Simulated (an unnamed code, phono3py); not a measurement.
Records of electronic-structure calculations.

```
! title: BAs (F-43m): solver, mesh and scattering choices in phono3py
! method: DFT LDA, scalar-relativistic, plane waves, PAW; phono3py on the unnamed code's force constants (and 1 further level or step)
! program: phono3py 4.10.0 and the unnamed code
! settings of one run: third order supercell 3×3×3, 6×6×6 supercell, pair cutoff 3.496 Å, dipole term on, q-mesh of the transport sums 23×23×23, isotopes natural, solver RTA, delta function tetrahedron
! cost: 19 runs, 23 min in all on 8 threads of Arm Neoverse V1, shared host (the runs of this entry)
! notes: The last step of the mesh series (21 to 27) moves κ at 300 K by -0.5 %, while the coarsest mesh gives 188 % of the densest value. A measured thermal conductivity near room temperature is 1160 W/m/K (arxiv:1910.02152); the calculated 2440 W/m/K differs by +110 %. The relaxed cell is 3 % smaller in volume than the database cell, which stiffens most phonons and usually raises κ; no run here tested that. Four-phonon, defect and boundary scattering, which are left out, would lower the calculated value; thermal expansion is left out too.
! κ at 300 K, RTA, natural isotopes, mesh 23×23×23: 1477 W/m/K
! κ at 300 K, RTA, pure, mesh 23×23×23: 1836 W/m/K
! κ at 300 K, LBTE, mesh 19×19×19: 2440 W/m/K
! κ at 300 K, with coherences, mesh 23×23×23: 1478 W/m/K
! κ at 300 K, no dipole term, mesh 23×23×23: 1479 W/m/K
CELL_PARAMETERS angstrom
0.00000 2.36604 2.36604
2.36604 0.00000 2.36604
2.36604 2.36604 0.00000
ATOMIC_POSITIONS crystal
B 0.00000 0.00000 0.00000
As 0.25000 0.25000 0.25000
```

[Logs are printed without paths, hosts, clocks, repeated set-up lines and the standing remarks that a program may print on its own settings, such as how far it seeks lower states.]

[Hosts, paths, dates, database ids (printed as entryN), source tags and the programs' standing remarks are cut or masked in the printed files.]

[A step with changed settings may run another functional than the one named; its input shows which.]
